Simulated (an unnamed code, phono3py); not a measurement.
# MgO (Periclase, Fm-3m): solver, mesh and scattering choices in phono3py

Aim: with force constants in hand, see how mesh, solver, isotopes and boundaries change the conductivity of MgO (Periclase).

Measurements to reproduce:
- thermal conductivity 60 W/m/K near room temperature (given in “Combining the AFLOW GIBBS and Elastic Libraries to efficiently and robustly screen thermo-mechanical properties of solids”, 2017, arXiv:1611.05714)
- thermal conductivity 60 W/m/K near room temperature (given in “Predicting the lattice thermal conductivity of solids by solving the Boltzmann transport equation: AFLOW - AAPL an automated, accurate and efficient framework”, 2017, arXiv:1611.05481)

Program: the unnamed code and phono3py 4.10.0. Level of theory: DFT PBEsol, scalar-relativistic, plane waves, PAW; PAW set soft_1, in the first sound run; inputs show where later runs differ. Results are calculated unless marked as measured.

Report form: the programs' logs are mostly left out.

The database entry behind the starting cell differs from later determinations by our own check (about 0.1 % long), so it need not match the best structure at ambient conditions.

## Step 1: Set-up

It takes space group Fm-3m (No. 225, cubic). Conventional cell: a = 4.215 Å, b = 4.215 Å, c = 4.215 Å, α = 90.00°, β = 90.00°, γ = 90.00°. Mg has 6 O at 2.11 Å nearest. Nearest to O lie 6 Mg at 2.11 Å. Farther neighbours and most contacts between anions are not listed.

## Step 2: The earlier run that gave the force constants

File input.yaml:

```yaml
crystal:
  lattice:
    - [0.0, 2.1074831293, 2.1074831293]
    - [2.1074831293, 0.0, 2.1074831293]
    - [2.1074831293, 2.1074831293, 0.0]
  atoms:
    - { symbol: Mg, position: [0.0, 0.0, 0.0] }
    - { symbol: O, position: [0.5, 0.5, 0.5] }
kpoints:
  mp_grid: { grid: [12, 12, 12] }
hamiltonian:
  xc: pbesol
  pseudopotentials: { kind: paw, paw: { folder: soft_1 }, xc_functional: pbe }
scf:
  occupations: { method: fixed }
  lower_state_search: "off"
output:
  eigenvalues: true
phonons:
  method: fd
  dielectric: true
  qmesh: [6, 6, 6]
  temperatures: { t_max: 1000, t_step: 50 }
  qpath:
    path:
      - [[0.0, 0.0, 0.0], [0.5, 0.0, 0.5], [0.5, 0.25, 0.75], [0.375, 0.375, 0.75], [0.0, 0.0, 0.0], [0.5, 0.5, 0.5], [0.625, 0.25, 0.625], [0.5, 0.25, 0.75], [0.5, 0.5, 0.5], [0.375, 0.375, 0.75]]
      - [[0.625, 0.25, 0.625], [0.5, 0.0, 0.5]]
    npoints: 10
  third_order: { supercell: [3, 3, 3], pair_cutoff: 3.13 }
  lattice_thermal_conductivity:
    qmesh: [25, 25, 25]
    temperatures: [100.0, 150.0, 200.0, 300.0, 400.0, 500.0, 600.0, 800.0]
    isotope_mass_variance:
      - { species: Mg, variance: 0.0007399 }
      - { species: O, variance: 3.359e-05 }
    solution: relaxation_time
```

Launch:

```
$ dft run input.yaml --threads 18 --pin off --max-ram 92160MiB --backend cuda --events-out ev --progress --plain --runs-dir out --max-vram 78GiB
```

It took 4.4 min on 1 × NVIDIA GB200 with 18 threads of Arm Neoverse V2, shared host; peak memory 2.3 GiB.

This step gave:

```
highest frequency            : 691.1 cm⁻¹
κ at 300 K (relaxation time) : 53.06 W/m/K
dipole term                  : run
third-order blocks           : 350
```

## Step 3: Relaxation-time solution

The base run: each mode relaxes on its own with natural isotopes, and rates are split into normal and umklapp parts.

This step: DFT PBEsol, scalar-relativistic, plane waves, PAW; PAW set soft_1; phono3py on the unnamed code's force constants (phono3py 4.10.0).

File phono3py.yaml:

```yaml
phono3py:
  version: "4.10.0"
  frequency_unit_conversion_factor: 15.633302
  symmetry_tolerance: 1.00000e-05

physical_unit:
  atomic_mass: "AMU"
  length: "angstrom"

space_group:
  type: "Fm-3m"
  number: 225
  Hall_symbol: "-F 4 2 3"

primitive_matrix:
- [  1.000000000000000,  0.000000000000000,  0.000000000000000 ]
- [  0.000000000000000,  1.000000000000000,  0.000000000000000 ]
- [  0.000000000000000,  0.000000000000000,  1.000000000000000 ]

supercell_matrix:
- [   3,   0,   0 ]
- [   0,   3,   0 ]
- [   0,   0,   3 ]

# [primitive_cell block left out]
unit_cell:
  lattice:
  - [     0.000000000000000,     2.107483129300000,     2.107483129300000 ] # a
  - [     2.107483129300000,     0.000000000000000,     2.107483129300000 ] # b
  - [     2.107483129300000,     2.107483129300000,     0.000000000000000 ] # c
  points:
  - symbol: Mg # 1
    coordinates: [  0.000000000000000,  0.000000000000000,  0.000000000000000 ]
    mass: 24.305000
    reduced_to: 1
  - symbol: O # 2
    coordinates: [  0.500000000000000,  0.500000000000000,  0.500000000000000 ]
    mass: 15.999000
    reduced_to: 2

# [supercell block left out]
phonon_supercell_matrix:
- [   6,   0,   0 ]
- [   0,   6,   0 ]
- [   0,   0,   6 ]

# [phonon_primitive_cell block left out]
# [phonon_supercell block left out]
nac:
  born_effective_charge:
  - # 1 (Mg)
    - [  1.980494446293857,  0.000000000000000,  0.000000000000000 ]
    - [  0.000000000000000,  1.980494446293857,  0.000000000000000 ]
    - [  0.000000000000000,  0.000000000000000,  1.980494446293856 ]
  - # 2 (O)
    - [ -1.980494446293857,  0.000000000000000,  0.000000000000000 ]
    - [  0.000000000000000, -1.980494446293857,  0.000000000000000 ]
    - [  0.000000000000000,  0.000000000000000, -1.980494446293856 ]
  dielectric_constant:
    - [  3.245085436946111,  0.000000000000000,  0.000000000000000 ]
    - [  0.000000000000000,  3.245085436946111,  0.000000000000000 ]
    - [  0.000000000000000,  0.000000000000000,  3.245085436946111 ]
  unit_conversion_factor: 14.399645
```

Launch:

```
$ phono3py phono3py.yaml --mesh 25 25 25 --br --isotope --nu --ts 100 150 200 300 400 500 600 800
```

The job ended after 2.6 min (8 threads of AMD EPYC 7R43, shared host; peak memory 0.13 GiB; 19 min of CPU time).

This step gave:

- κ at 300 K: 52.86 W/m/K
- κ xx, yy, zz at 300 K: 52.86, 52.86, 52.86 W/m/K
- normal share of three-phonon scattering at 300 K: 0.686

W/m/K. Kappa, by row:

```csv
T (K),xx,yy,zz,yz,xz,xy
100,220.6,220.6,220.6,0,0,0
150,108.5,108.5,108.5,0,0,0
200,77.62,77.62,77.62,0,0,0
300,52.86,52.86,52.86,0,0,0
400,40.84,40.84,40.84,0,0,0
500,33.4,33.4,33.4,0,0,0
600,28.28,28.28,28.28,0,0,0
800,21.67,21.67,21.67,0,0,0
```

The lattice thermal conductivity, xx by temperature:

```
temperature (K)  lattice thermal conductivity, xx (W/m/K)
            100                                       221
            150                                       108
            200                                      77.6
            300                                      52.9
            400                                      40.8
            500                                      33.4
            600                                      28.3
            800                                      21.7
```

The mean scattering rate at 300 K by frequency:

```csv
frequency (THz),normal (1/ps),umklapp (1/ps)
0.43,-,-
1.30,0.0239,0.00238
2.16,0.0493,0.0134
3.03,0.108,0.0302
3.89,0.218,0.0645
4.75,0.261,0.077
5.62,0.241,0.0769
6.48,0.211,0.0761
7.35,0.175,0.0878
8.21,0.135,0.102
9.08,0.106,0.0852
9.94,0.103,0.0689
10.81,0.162,0.071
11.67,0.235,0.0549
12.54,0.264,0.0534
13.40,0.209,0.0958
14.26,0.197,0.213
15.13,0.332,0.378
15.99,0.49,0.48
16.86,0.781,0.528
17.72,1.23,0.471
18.59,2.01,0.596
19.45,4.06,1.25
20.32,4.23,1.18
```

The base value at 300 K is 52.9 W/(m K).

The lattice thermal conductivity, xx is 52.9 W/m/K at 300 K, going as T^-0.9 above 200 K.

## Step 4: Two programs, one set of constants

This step: DFT PBEsol, scalar-relativistic, plane waves, PAW; PAW set soft_1 (unnamed code).

The unnamed code's figure includes its coherence part. Comparison, by row:

| T (K) | unnamed-code RTA (W/m/K) | phono3py RTA (W/m/K) | difference (%) |
| --- | --- | --- | --- |
| 100 | 221 | 220.6 | -0.18 |
| 150 | 108.7 | 108.5 | -0.18 |
| 200 | 77.8 | 77.62 | -0.23 |
| 300 | 53.06 | 52.86 | -0.38 |
| 400 | 41.08 | 40.84 | -0.58 |
| 500 | 33.67 | 33.4 | -0.8 |
| 600 | 28.58 | 28.28 | -1.05 |
| 800 | 22.02 | 21.67 | -1.59 |

## Step 5: Without isotopes, third order supercell 3×3×3, supercell 6×6×6

Leaving out the isotope term shows how much the natural mass disorder scatters.

This step: DFT PBEsol, scalar-relativistic, plane waves, PAW; PAW set soft_1; phono3py on the unnamed code's force constants (phono3py 4.10.0).

phono3py.yaml is that of step 3.

Launch:

```
$ phono3py phono3py.yaml --mesh 25 25 25 --br --ts 100 150 200 300 400 500 600 800
```

It took 2.3 min on 8 threads; peak memory 0.13 GiB.

Numbers from this step:

```
κ at 300 K            : 62.78 W/m/K
κ xx, yy, zz at 300 K : 62.78, 62.78, 62.78 W/m/K
```

W/m/K. Kappa, by row:

```csv
T (K),xx,yy,zz,yz,xz,xy
100,294.5,294.5,294.5,0,0,0
150,143,143,143,0,0,0
200,98.26,98.26,98.26,0,0,0
300,62.78,62.78,62.78,0,0,0
400,46.71,46.71,46.71,0,0,0
500,37.29,37.29,37.29,0,0,0
600,31.06,31.06,31.06,0,0,0
800,23.29,23.29,23.29,0,0,0
```

κ at 300 K goes from 52.9 in the base run to 62.8 W/(m K).

## Step 6: Another q-mesh, third order supercell 3×3×3, supercell 6×6×6

The q-mesh of the transport sums changes, with the same scattering terms.

phono3py.yaml is that of step 5.

Launch:

```
$ phono3py phono3py.yaml --mesh 5 5 5 --br --isotope --ts 100 300 600
```

Elapsed: 5.6 s, on 8 threads; peak memory 0.13 GiB.

This step gave:

```yaml
kappa_at_300_k: 55.16 W/m/K
kappa_xx_yy_zz_at_300_k: 55.16, 55.16, 55.16 W/m/K
```

W/m/K. Kappa, by row:

```csv
T (K),xx,yy,zz,yz,xz,xy
100,79.68,79.68,79.68,0,0,0
300,55.16,55.16,55.16,0,0,0
600,32.56,32.56,32.56,0,0,0
```

κ at 300 K goes from 52.9 in the base run to 55.2 W/(m K).

## Step 7: Another q-mesh, third order supercell 3×3×3, supercell 6×6×6 (run 2)

phono3py.yaml is that of step 6.

Launch:

```
$ phono3py phono3py.yaml --mesh 9 9 9 --br --isotope --ts 100 300 600
```

It took 6.3 s on 8 threads; peak memory 0.13 GiB; 9.3 s of CPU time.

κ at 300 K goes from 52.9 in the base run to 47.7 W/(m K).

## Step 8: Another q-mesh, third order supercell 3×3×3, supercell 6×6×6 (run 3)

phono3py.yaml is that of step 7.

Launch:

```
$ phono3py phono3py.yaml --mesh 13 13 13 --br --isotope --ts 100 300 600
```

The job ended after 9.2 s (8 threads; peak memory 0.13 GiB).

κ at 300 K goes from 52.9 in the base run to 50.8 W/(m K).

## Step 9: Another q-mesh, third order supercell 3×3×3, supercell 6×6×6 (run 4)

phono3py.yaml is that of step 8.

Launch:

```
$ phono3py phono3py.yaml --mesh 17 17 17 --br --isotope --ts 100 300 600
```

The job ended after 23 s (8 threads; peak memory 0.13 GiB; 2.2 min of CPU time).

W/m/K. Kappa, by row:

```
T (K)     xx     yy     zz  yz  xz  xy
  100  205.1  205.1  205.1   0   0   0
  300  52.26  52.26  52.26   0   0   0
  600  28.07  28.07  28.07   0   0   0
```

κ at 300 K goes from 52.9 in the base run to 52.3 W/(m K).

## Step 10: Another q-mesh, third order supercell 3×3×3, supercell 6×6×6 (run 5)

phono3py.yaml is that of step 9.

Launch:

```
$ phono3py phono3py.yaml --mesh 23 23 23 --br --isotope --ts 100 300 600
```

Elapsed: 97 s, on 8 threads; peak memory 0.13 GiB.

κ at 300 K goes from 52.9 in the base run to 53.1 W/(m K).

## Step 11: Another q-mesh, third order supercell 3×3×3, supercell 6×6×6 (run 6)

phono3py.yaml is that of step 10.

Launch:

```
$ phono3py phono3py.yaml --mesh 29 29 29 --br --isotope --ts 100 300 600
```

Wall time 6 min (8 threads); peak memory 0.16 GiB.

κ at 300 K goes from 52.9 in the base run to 52.9 W/(m K).

## Step 12: Mesh convergence

This step: DFT PBEsol, scalar-relativistic, plane waves, PAW; PAW set soft_1 (phono3py 4.10.0).

Series, by row:

```csv
mesh points along each axis,kappa at 100 K (W/m/K),kappa at 300 K (W/m/K),kappa at 600 K (W/m/K),seconds
5,79.68,55.16,32.56,5.63
9,143.9,47.66,26.66,6.27
13,182.4,50.76,27.64,9.19
17,205.1,52.26,28.07,22.88
23,221.8,53.1,28.4,97.29
29,222.1,52.9,28.28,362.9
```

## Step 13: Boundary scattering, third order supercell 3×3×3, supercell 6×6×6

A boundary term v/L is added to each rate, a simple model of grains or a thin sample.

This step: DFT PBEsol, scalar-relativistic, plane waves, PAW; PAW set soft_1; phono3py on the unnamed code's force constants (phono3py 4.10.0).

phono3py.yaml is that of step 11.

Launch:

```
$ phono3py phono3py.yaml --mesh 25 25 25 --br --isotope --boundary-mfp 0.1 --ts 100 150 200 300 400 500 600 800
```

Run time: 2.6 min. Hardware: 8 threads; peak memory 0.14 GiB; 19 min of CPU time.

This step gave:

| Quantity | Value |
| --- | --- |
| κ at 300 K | 35.23 W/m/K |
| κ xx, yy, zz at 300 K | 35.23, 35.23, 35.23 W/m/K |

W/m/K. Kappa, by row:

| T (K) | xx | yy | zz | yz | xz | xy |
| --- | --- | --- | --- | --- | --- | --- |
| 100 | 35.05 | 35.05 | 35.05 | 0 | 0 | 0 |
| 150 | 41.96 | 41.96 | 41.96 | 0 | 0 | 0 |
| 200 | 41.11 | 41.11 | 41.11 | 0 | 0 | 0 |
| 300 | 35.23 | 35.23 | 35.23 | 0 | 0 | 0 |
| 400 | 29.82 | 29.82 | 29.82 | 0 | 0 | 0 |
| 500 | 25.65 | 25.65 | 25.65 | 0 | 0 | 0 |
| 600 | 22.44 | 22.44 | 22.44 | 0 | 0 | 0 |
| 800 | 17.93 | 17.93 | 17.93 | 0 | 0 | 0 |

κ at 300 K goes from 52.9 in the base run to 35.2 W/(m K).

## Step 14: Boundary scattering, third order supercell 3×3×3, supercell 6×6×6 (run 2)

phono3py.yaml is that of step 13.

Launch:

```
$ phono3py phono3py.yaml --mesh 25 25 25 --br --isotope --boundary-mfp 0.3 --ts 100 150 200 300 400 500 600 800
```

Elapsed: 2.8 min, on 8 threads; peak memory 0.14 GiB; 20 min of CPU time.

This step gave:

| Property | Result |
| --- | --- |
| κ at 300 K | 42.27 W/m/K |
| κ xx, yy, zz at 300 K | 42.27, 42.27, 42.27 W/m/K |

κ at 300 K goes from 52.9 in the base run to 42.3 W/(m K).

## Step 15: Direct solution of the linearised equation, third order supercell 3×3×3, supercell 6×6×6

Solving the linearised equation directly keeps the heat that normal processes pass on between modes; it is dearer, so the mesh may be smaller.

phono3py.yaml is that of step 14.

Launch:

```
$ phono3py phono3py.yaml --mesh 19 19 19 --lbte --isotope --ts 100 300 600
```

Run time: 4.6 min. Hardware: 8 threads; peak memory 0.52 GiB.

Numbers from this step:

| Property | Result |
| --- | --- |
| κ at 300 K | 59.09 W/m/K |
| κ xx, yy, zz at 300 K | 59.09, 59.09, 59.09 W/m/K |

W/m/K. Kappa, by row:

```
T (K)     xx     yy     zz  yz  xz  xy  RTA mean
  100  228.6  228.6  228.6   0   0   0     213.2
  300  59.09  59.09  59.09   0   0   0     52.94
  600  31.94  31.94  31.94   0   0   0     28.38
```

On this mesh the direct solution gives 59.1 W/(m K) at 300 K; the base run used another mesh, so the two can't be set side by side.

Between step 3 and this run (q-mesh of the transport sums 19×19×19 and solver LBTE) the value for the κ at 300 K moves from 52.9 W/m/K to 59.1 W/m/K (+12 %).

## Step 16: Adding coherences, third order supercell 3×3×3, supercell 6×6×6

Close branches can carry heat by tunnelling between them, which the particle picture leaves out.

phono3py.yaml is that of step 15.

Launch:

```
$ phono3py phono3py.yaml --mesh 25 25 25 --br --isotope --tt smm19 --ts 100 150 200 300 400 500 600 800
```

The job ended after 2.6 min (8 threads; peak memory 0.13 GiB; 19 min of CPU time).

Numbers from this step:

```
κ at 300 K            : 53.05 W/m/K
κ xx, yy, zz at 300 K : 53.05, 53.05, 53.05 W/m/K
```

W/m/K. Kappa, by row:

```csv
T (K),xx,yy,zz,yz,xz,xy,intra mean,inter mean
100,220.8,220.8,220.8,0,0,0,220.6,0.2197
150,108.6,108.6,108.6,0,0,0,108.5,0.1267
200,77.76,77.76,77.76,0,0,0,77.62,0.1408
300,53.05,53.05,53.05,0,0,0,52.86,0.1881
400,41.07,41.07,41.07,0,0,0,40.84,0.23
500,33.66,33.66,33.66,0,0,0,33.4,0.2655
600,28.58,28.58,28.58,0,0,0,28.28,0.2966
800,22.02,22.02,22.02,0,0,0,21.67,0.3497
```

κ at 300 K goes from 52.9 in the base run to 53.0 W/(m K).

## Step 17: Gaussian smearing, third order supercell 3×3×3, supercell 6×6×6

A Gaussian replaces the tetrahedron method for energy conservation; its width must match the mesh.

phono3py.yaml is that of step 16.

Launch:

```
$ phono3py phono3py.yaml --mesh 25 25 25 --br --isotope --sigma 0.01 --ts 100 300 600
```

Elapsed: 2.4 min, on 8 threads; peak memory 0.14 GiB; 18 min of CPU time.

Numbers from this step:

```yaml
kappa_at_300_k: 53.74 W/m/K
kappa_xx_yy_zz_at_300_k: 53.74, 53.74, 53.74 W/m/K
```

W/m/K. Kappa, by row:

```
T (K)     xx     yy     zz  yz  xz  xy
  100  218.9  218.9  218.9   0   0   0
  300  53.74  53.74  53.74   0   0   0
  600  28.96  28.96  28.96   0   0   0
```

With a width of 0.01 THz κ at 300 K is 53.7 W/(m K), +1.7 % from the tetrahedron value.

## Step 18: Gaussian smearing, third order supercell 3×3×3, supercell 6×6×6 (run 2)

phono3py.yaml is that of step 17.

Launch:

```
$ phono3py phono3py.yaml --mesh 25 25 25 --br --isotope --sigma 0.03 --ts 100 300 600
```

It took 2.4 min on 8 threads; peak memory 0.14 GiB; 18 min of CPU time.

Numbers from this step:

| Quantity | Value |
| --- | --- |
| κ at 300 K | 52.91 W/m/K |
| κ xx, yy, zz at 300 K | 52.91, 52.91, 52.91 W/m/K |

With a width of 0.03 THz κ at 300 K is 52.9 W/(m K), +0.1 % from the tetrahedron value.

## Step 19: Two-phonon phase space, third order supercell 3×3×3, supercell 6×6×6

The two-phonon density of states counts the channels open to a mode, without matrix elements.

phono3py.yaml is that of step 18.

Launch:

```
$ phono3py phono3py.yaml --mesh 29 29 29 --jdos --gp 0 --num-freq-points 80
```

The job ended after 6.1 s (8 threads; peak memory 0.16 GiB).

The joint density of states at Gamma by frequency; read off at these points:

```
frequency (THz)  absorption class (1/THz)  decay class (1/THz)
            0.0                         0                    0
            1.1                      4.77               6.1e-4
            2.1                      3.00              0.00329
            3.2                      5.32              0.00853
            4.8                      3.05               0.0200
            5.8                      2.29               0.0307
            6.9                      1.77               0.0442
            7.9                      1.26               0.0617
            9.0                     0.759               0.0830
           10.0                     0.416                 0.11
           11.1                     0.303                0.144
           12.1                     0.235                0.189
           13.7                     0.157                0.325
           14.8                     0.116                0.489
           15.8                    0.0818                0.775
           16.9                    0.0530                 1.28
           17.9                    0.0300                 1.46
           19.0                    0.0129                 2.04
           20.1                         0                 2.10
           21.6                         0                 2.80
           22.7                         0                  2.8
           23.7                         0                 2.39
           24.8                         0                 4.96
           25.9                         0                 4.73
           26.9                         0                 1.36
           28.0                         0                 1.43
           29.5                         0                 2.08
           30.6                         0                0.915
           31.6                         0                0.659
           32.7                         0                0.160
           33.8                         0                0.108
           34.8                         0               0.0870
           35.9                         0               0.0744
           36.9                         0               0.0639
           38.5                         0               0.0495
           39.6                         0               0.0394
           40.6                         0               0.0260
           41.7                         0                    0
```

The most distinct maxima of the joint density of states at Gamma (absorption class) lie at 1.1 and 3.2 THz, the highest at 3.17 THz.

## Step 20: Without the dipole term, third order supercell 3×3×3, supercell 6×6×6

Dropping the dipole term tests how much its part of the interpolation matters for κ.

phono3py.yaml is that of step 19.

Launch:

```
$ phono3py phono3py.yaml --mesh 25 25 25 --br --isotope --nonac --ts 100 300 600
```

It took 2.6 min on 8 threads; peak memory 0.14 GiB.

This step gave:

```yaml
kappa_at_300_k: 53.58 W/m/K
kappa_xx_yy_zz_at_300_k: 53.58, 53.58, 53.58 W/m/K
```

(Part 1 of 2 ends here.)

[Logs are printed without paths, hosts, clocks, repeated set-up lines and the standing remarks that a program may print on its own settings, such as how far it seeks lower states.]

[Hosts, paths, dates, database ids (printed as entryN), source tags and the programs' standing remarks are cut or masked in the printed files.]

[A step with changed settings may run another functional than the one named; its input shows which.]

[Pressures of single members of a volume series are the stress at the run's cutoff; with an incomplete basis they can lie off −dE/dV of the same runs, and they are not shown converged.]
